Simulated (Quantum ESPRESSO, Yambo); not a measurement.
Two runs on Mg2Ge (Fm-3m).

The database entry behind the starting cell differs from later determinations by our own check (0.1 to 0.3 % short, probably kX units), so it need not match the best structure at ambient conditions.

```xyz
3
Lattice="0.0000 3.1890 3.1890 3.1890 0.0000 3.1890 3.1890 3.1890 0.0000" Properties=species:S:1:pos:R:3 pbc="T T T"
Mg    1.5945    1.5945    1.5945
Mg    4.7835    4.7835    4.7835
Ge    0.0000    0.0000    0.0000
```

The cell and positions come from the Crystallography Open Database and are kept as given unless a step says otherwise.

The first (Yambo, G0W0 on PBE, norm-conserving files, 4×4×4 mesh, 131 bands, screening to 156.5 eV, Godby-Needs plasmon pole) moved the gap on the mesh from 0.13 eV to 0.45 eV.

What gap does the second give (Yambo, G0W0 on PBE, norm-conserving files, 4×4×4 mesh, 291 bands, screening to 244.9 eV, Godby-Needs plasmon pole)?

0.54 eV, that is +0.09 eV from the first. More bands and a higher cutoff deepen the correlation part, unequally for the two edges.

In the G0W0 run levels were corrected at 2 k points alone, so a gap called «on the mesh» is the least over those, and an edge elsewhere would be missed.

The 4×4×4 mesh is coarse for this cell, which bears on the long-range parts of exchange and screening.

Measured cost of this study's runs, whether or not they are used above (PBE, Mg2Ge, 3 atoms, cutoff 116 Ry), all on 4 MPI ranks of Arm Neoverse V2, shared host:

| program | run | k-mesh | bands | wall time |
| --- | --- | --- | --- | --- |
| Quantum ESPRESSO's pw.x | SCF | 6×6×6 | – | 13 s |
| Quantum ESPRESSO's pw.x | states at fixed density | 4×4×4 | 291 | 49 s |

Each time is that of one step. Some steps read the files of earlier runs, which need not all be listed here.

[Paths, hosts, dates, memory and timing lines, banners, echoed tables and standing remarks are left out of the program output.]

[Logs are printed without paths, hosts, clocks, repeated set-up lines and the standing remarks that a program may print on its own settings, such as how far it seeks lower states.]

[Runs of the session that timed out or met a known fault of the program may be left out.]

[Hosts, paths, dates, database ids (printed as entryN), source tags and the programs' standing remarks are cut or masked in the printed files.]

[This study's Quantum ESPRESSO runs used version 7.5.]
